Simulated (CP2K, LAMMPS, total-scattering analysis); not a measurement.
# water and methanol: how far do the levels of theory differ?

The same state point, 0.900 g/cm³ (set) and 310 K, is run in several ways, and each is turned into X-ray and neutron patterns. Composition: 32 H2O and 16 methanol; C 8.3, O 25.0, H 66.7 atom %. S(Q) is the Faber–Ziman total, Σ ci cj fi fj (Sij − 1)/⟨f⟩² + 1. Below 4 Å⁻¹ the partials are summed on each cell's reciprocal vectors and folded with a narrow Gaussian, which lowers sharp peaks; above it they are tapered transforms of g(r). In small cells such peak positions are good to about 0.1 Å⁻¹. X-rays take neutral-atom form factors, neutrons coherent lengths (C 6.6472, O 5.8037, H 6.6681 fm). Hydrogen is taken as deuterium. G(r) = 4πrρ₀[g(r) − 1] carries the resolution of a Lorch-windowed transform up to 20 Å⁻¹. The patterns are simulated, not measured. The cell is small: beyond half the box only the part of each shell inside it is counted, and low-Q values rest on few vectors.

## force field, 192 atoms

Classical molecular dynamics (LAMMPS): MMFF94-type bonds, angles, torsions and radii, charges as in the data file (Halgren, J. Comput. Chem. 17, 490 (1996)) in harmonic and 12-6 forms; SPC/E water (Berendsen, Grigera and Straatsma, J. Phys. Chem. 91, 6269 (1987)). Start: 32 H2O, 16 methanol placed at random, at 0.9 g/cm^3; overlaps pushed apart, then 5 ps at 460 K with MMFF94 bonds, angles, torsions, charges and radii (Halgren, J. Comput. Chem. 17, 490 (1996)) in harmonic and 12-6 forms; SPC/E water (Berendsen, Grigera and Straatsma, J. Phys. Chem. 91, 6269 (1987))..

It gives long averages and shows what to expect, but its forces were fitted elsewhere.

data.lmp:

```
water and methanol

192 atoms
6 atom types
144 bonds
4 bond types
144 angles
4 angle types
48 dihedrals
1 dihedral types

0 12.61920 xlo xhi
0 12.61920 ylo yhi
0 12.61920 zlo zhi

Masses

1 12.0110  # C
2 15.9990  # O
3 1.0080  # H
4 1.0080  # H
5 15.9990  # O
6 1.0080  # H

Bond Coeffs

1 363.2 1.418
2 343 1.093
3 560.9 0.972
4 1000 1

Angle Coeffs

1 56.21 108.58
2 37.13 108.84
3 57.07 106.5
4 100 109.47

Dihedral Coeffs

1 0.596 -0.276 0.346 0

Atoms # full

1 1 1 0.28000 4.2807 2.5672 8.4087 0 0 0
2 1 2 -0.68000 4.5684 3.7445 9.1405 0 0 0
3 1 3 0.00000 3.7616 1.8612 9.0611 0 0 0
4 1 3 0.00000 3.6398 2.8131 7.5584 0 0 0
5 1 3 0.00000 5.2131 2.1181 8.0580 0 0 0
6 1 4 0.40000 5.0284 4.3514 8.5361 0 0 0
[... further atoms, bonds and angles left out ...]
```

The input, in.lmp:

```
# water and methanol
units real
atom_style full
boundary p p p
bond_style harmonic
angle_style harmonic
dihedral_style opls
improper_style harmonic
special_bonds lj 0 0 0.5 coul 0 0 0.75
read_data data.lmp
neigh_modify delay 0 every 1 check yes one 4000
comm_modify cutoff 12.0
timestep 0.5
thermo_style custom step time temp pe press density
thermo_modify norm yes
# push overlapping molecules apart
pair_style soft 2.6
pair_coeff * * 0.0
variable a equal ramp(1,60)
fix ad all adapt 1 pair soft a * * v_a
velocity all create 460 13 mom yes dist gaussian
fix lim all nve/limit 0.03
fix lan all langevin 460 460 50 14 zero yes
thermo 1000
run 3000 post no
unfix ad
pair_style lj/cut/coul/long 9.0
pair_modify mix arithmetic tail yes
pair_coeff 1 1 0.0678 3.3680   # C
pair_coeff 2 2 0.0763 3.0430   # O
pair_coeff 3 3 0.0216 2.5400   # H
pair_coeff 4 4 0.0100 1.2000   # H
pair_coeff 5 5 0.1553 3.1660   # O
pair_coeff 6 6 0.0000 1.0000   # H
kspace_style pppm 1.0e-4
thermo 100
minimize 1e-5 1e-3 300 3000
reset_timestep 0
velocity all create 460 15 mom yes dist gaussian
thermo 1000
run 2000 post no
unfix lim
unfix lan
timestep 1
fix rigidw all shake 1e-5 50 0 b 4 a 4
thermo 1250
fix md all nvt temp 460 460 100
run 5000 post no
unfix md
thermo 2500
fix md all nvt temp 460 310 100
run 5000 post no
unfix md
thermo 7500
fix md all nvt temp 310 310 100
run 15000 post no
unfix md
print "== production at 310 K"
dump d all custom 400 T310.traj id type xu yu zu
dump_modify d sort id format float %.3f
thermo 1000
fix md all nvt temp 310 310 100
run 40000 post no
unfix md
undump d
write_dump all custom T310.dump id type xs ys zs modify sort id
```

```console
$ lmp -in in.lmp -log none -nocite
```

```text
[a thinned log: between the lines shown up to 5 are left out unmarked, longer gaps are marked]
LAMMPS (22 Jul 2025 - Update 4)
Reading data file ...
  orthogonal box = (0 0 0) to (12.6192 12.6192 12.6192)
  192 atoms
  orthogonal box = (0 0 0) to (12.6192 12.6192 12.6192)
  144 bonds
  144 angles
  48 dihedrals
   Step          Time           Temp          PotEng         Press         Density
         0   0              460            0.22539209     9569.6664      0.89999911
      1000   500            453.01413      1.1383665      31169.677      0.89999911
      2000   1000           446.0628       1.1701413      23864.301      0.89999911
      3000   1500           438.33187      1.1007126      29233.072      0.89999911
[... 12 lines left out ...]
  Energy initial, next-to-last, final =
[... 12 lines left out ...]
      5000   4000           420.40318     -1.7235694     -1497.2963      0.89999911
[... 12 lines left out ...]
     22500   21500          301.56949     -2.1709625     -1262.7162      0.89999911
     27000   26000          335.37818     -2.1692295      1116.9732      0.89999911
== production at 310 K (one thermo line in eight is kept)
   Step          Time           Temp          PotEng         Press         Density
     27000   26000          335.37818     -2.1692295      1117.0137      0.89999911
     35000   34000          309.85969     -2.2375324      1832.8685      0.89999911
     43000   42000          290.23089     -2.2720513      290.84826      0.89999911
     51000   50000          298.14693     -2.2015978      3118.3125      0.89999911
     59000   58000          278.94557     -2.1857452     -2482.1922      0.89999911
     67000   66000          359.53305     -2.2148777     -442.06531      0.89999911
```

It gives O–O at 2.75 Å with 3.6 O around O up to 3.40 Å, and, as the tallest of its first three X-ray maxima, one at 1.85 Å⁻¹, height 1.67.

## revPBE-D3(BJ), CP2K DZVP, 96 atoms

Ab initio molecular dynamics with CP2K (revPBE-D3(BJ), Gaussian and plane waves, DZVP-MOLOPT-SR basis, GTH potentials, 400 Ry, CSVR thermostat, no spin, fixed volume, H with the mass of D). The average runs over 0.54 ps of 96 atoms, so shells between rare elements are rough. Mean temperature 312 K, largest m.s.d. 2.43 Å², energy drift -2 meV an atom (last third less first, no steady trend); the first quarter of the run is discarded. Start: last frame of a classical run of this cell at the same density and temperature. So short a stretch relaxes bonds and nearest shells but still remembers its start.

The step of 1 fs has to resolve the fastest vibration, that of H (given the mass of D, which leaves classical structure unchanged and allows a longer step). The volume is fixed, since the run is too short for a cell to find its own. One k-point, Γ, is the usual economy for a cell of this size. Orbital transformation skips diagonalisation and needs a gap, which this system has. A dispersion term is added because semilocal functionals bind large anions and molecules too weakly, which shows as excess pressure at a given density.

md.inp:

```
&GLOBAL
  PROJECT md
  RUN_TYPE MD
  PRINT_LEVEL LOW
  WALLTIME 3249
&END GLOBAL
&FORCE_EVAL
  METHOD QUICKSTEP
  &DFT
    BASIS_SET_FILE_NAME BASIS_MOLOPT
    POTENTIAL_FILE_NAME GTH_POTENTIALS
    &MGRID
      CUTOFF 400
      REL_CUTOFF 40
    &END MGRID
    &QS
      EPS_DEFAULT 1.0E-10
      EXTRAPOLATION ASPC
      EXTRAPOLATION_ORDER 3
    &END QS
    &SCF
      SCF_GUESS ATOMIC
      EPS_SCF 5.0E-6
      IGNORE_CONVERGENCE_FAILURE
      MAX_SCF 30
      &OT
        MINIMIZER DIIS
        PRECONDITIONER FULL_SINGLE_INVERSE
      &END OT
      &OUTER_SCF
        MAX_SCF 6
        EPS_SCF 5.0E-6
      &END OUTER_SCF
      &PRINT
        &RESTART OFF
        &END RESTART
      &END PRINT
    &END SCF
    &XC
      &XC_FUNCTIONAL
        &PBE
          PARAMETRIZATION REVPBE
        &END PBE
      &END XC_FUNCTIONAL
      &VDW_POTENTIAL
        POTENTIAL_TYPE PAIR_POTENTIAL
        &PAIR_POTENTIAL
          TYPE DFTD3(BJ)
          PARAMETER_FILE_NAME dftd3.dat
          REFERENCE_FUNCTIONAL revPBE
        &END PAIR_POTENTIAL
      &END VDW_POTENTIAL
    &END XC
  &END DFT
  &SUBSYS
    &CELL
      ABC 10.0159 10.0159 10.0159
    &END CELL
    &COORD
      C 7.6101 5.8954 1.7368
      O 6.6486 5.0240 2.3237
      H 7.8224 6.7086 2.4319
      H 8.5936 5.4226 1.4643
[... 90 atom lines left out ...]
      H 1.0967 8.0898 9.8296
      H 2.6182 8.4033 0.3205
    &END COORD
    &KIND C
      BASIS_SET DZVP-MOLOPT-SR-GTH
      POTENTIAL GTH-PBE-q4
    &END KIND
    &KIND O
      BASIS_SET DZVP-MOLOPT-SR-GTH
      POTENTIAL GTH-PBE-q6
    &END KIND
    &KIND H
      BASIS_SET DZVP-MOLOPT-SR-GTH
      POTENTIAL GTH-PBE-q1
      MASS 2.014
    &END KIND
  &END SUBSYS
  STRESS_TENSOR NONE
&END FORCE_EVAL
&MOTION
  &MD
    ENSEMBLE NVT
    STEPS 6000
    TIMESTEP 1
    TEMPERATURE 310
    &THERMOSTAT
      TYPE CSVR
      &CSVR
        TIMECON 30
      &END CSVR
    &END THERMOSTAT
  &END MD
  &PRINT
    &RESTART OFF
    &END RESTART
    &RESTART_HISTORY OFF
    &END RESTART_HISTORY
  &END PRINT
&END MOTION
```

```console
$ OMP_NUM_THREADS=1 mpirun -n 8 cp2k.psmp -i md.inp
```

```text
[a thinned log: between the lines shown up to 5 are left out unmarked, longer gaps are marked]
DBCSR| CPU Multiplication driver                                           BLAS (U)
 DBCSR| Multrec recursion limit                                              512 (U)
 DBCSR| Multiplication stack size                                           1000 (D)
 DBCSR| Maximum elements for images                                    UNLIMITED (U)
 DBCSR| Multiplicative factor virtual images                                   1 (U)
 DBCSR| Use multiplication densification                                       T (D)
 DBCSR| Multiplication size stacks                                             3 (U)
 DBCSR| Use memory pool for CPU allocation                                     F (U)
 DBCSR| Number of 3D layers                                               SINGLE (U)
 DBCSR| Use MPI memory allocation                                              F (U)
 DBCSR| Use RMA algorithm                                                      F (U)
 DBCSR| Use Communication thread                                               T (U)
 DBCSR| Communication thread load                                             87 (D)
 DBCSR| MPI: My process id                                                     0
[... 407 lines left out ...]
 MD| ---------------------------------------------------------------------------
 MD|                                          Instantaneous             Averages
 MD| CPU time per MD step [s]                      4.517843             4.482052
 MD| Energy drift per atom [K]          -0.126910289301E+01  -0.563319318345E+00
 MD| Potential energy [hartree]         -0.469212884292E+03  -0.469212534215E+03
 MD| Kinetic energy [hartree]            0.127709029530E+00   0.142225433775E+00
 MD| Temperature [K]                             282.998413           315.166219
 MD| ***************************************************************************
 MD| Estimated peak process memory after this step [MiB]                     321

 ----------------------------
```

Time and hardware: 54 min on 8 threads of Arm Neoverse V2 (shared host), peak memory 2.5 GiB.

It gives O–O at 2.81 Å with 3.3 O around O up to 3.40 Å, and, as the tallest of its first three X-ray maxima, one at 1.79 Å⁻¹, height 2.44; the mean temperature over the averaged part was 312 K. 

## Side by side

Neighbours are counted to one cutoff for all runs.

| level | first clear X-ray maximum (Å⁻¹) | its height (X-ray) | first clear neutron maximum (Å⁻¹) | its height (neutron) | O–O (Å) | O around O to 3.4 Å | C–C (Å) | state | largest m.s.d. (Å²) | pressure (GPa) | D of O (10⁻⁹ m²/s) | averaged (ps) | s a step |
| --- | --- | --- | --- | --- | --- | --- | --- | --- | --- | --- | --- | --- | --- |
| force field, 192 atoms | 1.85 | 1.67 | 1.80 | 1.67 | 2.75 | 3.56 | 4.07 | liquid | 48.0 | 0.0 | 1.8 | 40.0 | < 0.01 |
| revPBE-D3(BJ), CP2K DZVP, 96 atoms | 1.79 | 2.44 | 1.80 | 2.00 | 2.81 | 3.29 | 4.09 | liquid | 2.4 | - | - | 0.5 | 4.5 |

neutron S(Q):

```csv
Q (Å⁻¹),"force field, 192 atoms","revPBE-D3(BJ), CP2K DZVP, 96 atoms"
1.2,0.66,0.65
1.5,1.27,1.01
1.8,1.67,2.00
2.1,1.36,1.43
2.4,1.07,1.07
2.7,0.93,0.89
3.0,0.84,0.89
3.3,0.82,0.86
3.6,0.86,0.90
3.9,0.89,0.85
4.2,0.89,0.87
4.5,0.88,0.85
4.8,0.84,0.80
5.1,0.81,0.80
5.4,0.83,0.84
5.7,0.86,0.89
6.0,0.91,0.94
6.3,0.98,1.00
6.6,1.04,1.05
6.9,1.11,1.10
7.2,1.16,1.14
7.5,1.19,1.16
7.8,1.19,1.16
8.1,1.15,1.13
8.4,1.11,1.10
```

Seconds a step are on shared machines: revPBE-D3(BJ), CP2K DZVP, 96 atoms: 8 threads of Arm Neoverse V2, on a shared host.

**Reading.** In the last run, revPBE-D3(BJ), CP2K DZVP, 96 atoms: Distances within molecules give the sharpest pair functions, and with hydrogen they rule the neutron S(Q) at high Q: O–H 0.98 Å, C–H 1.10 Å, C–O 1.45 Å and H–H 1.55 Å (first peaks only). On the last frame 80 % of the H on O, N or F point at an acceptor of another molecule or at an anion within hydrogen-bond range (2.35 Å to O, N, F; 2.85 Å to Cl, Br, I). The O–O distance spans 2.75 to 2.81 Å, shortest with force field, 192 atoms. The shortest ab initio average is 0.5 ps, of 96 atoms, so first peaks may scatter by a few hundredths of an Å (a rough guess, not an estimate from the runs), while looser contacts, low-Q peak heights and D are far less certain. Runs this short still remember their start, which hides part of the difference between levels. No measurement is cited here, so these runs show how far they differ and can't say which is right.

[Logs are printed without paths, hosts, clocks, repeated set-up lines and the standing remarks that a program may print on its own settings, such as how far it seeks lower states.]

[The MMFF94 radii named for the starting cell were scaled by 0.96; in molecules described by MMFF94, hydrogen bound to N, O or S took a small fixed 12-6 site in their place.]
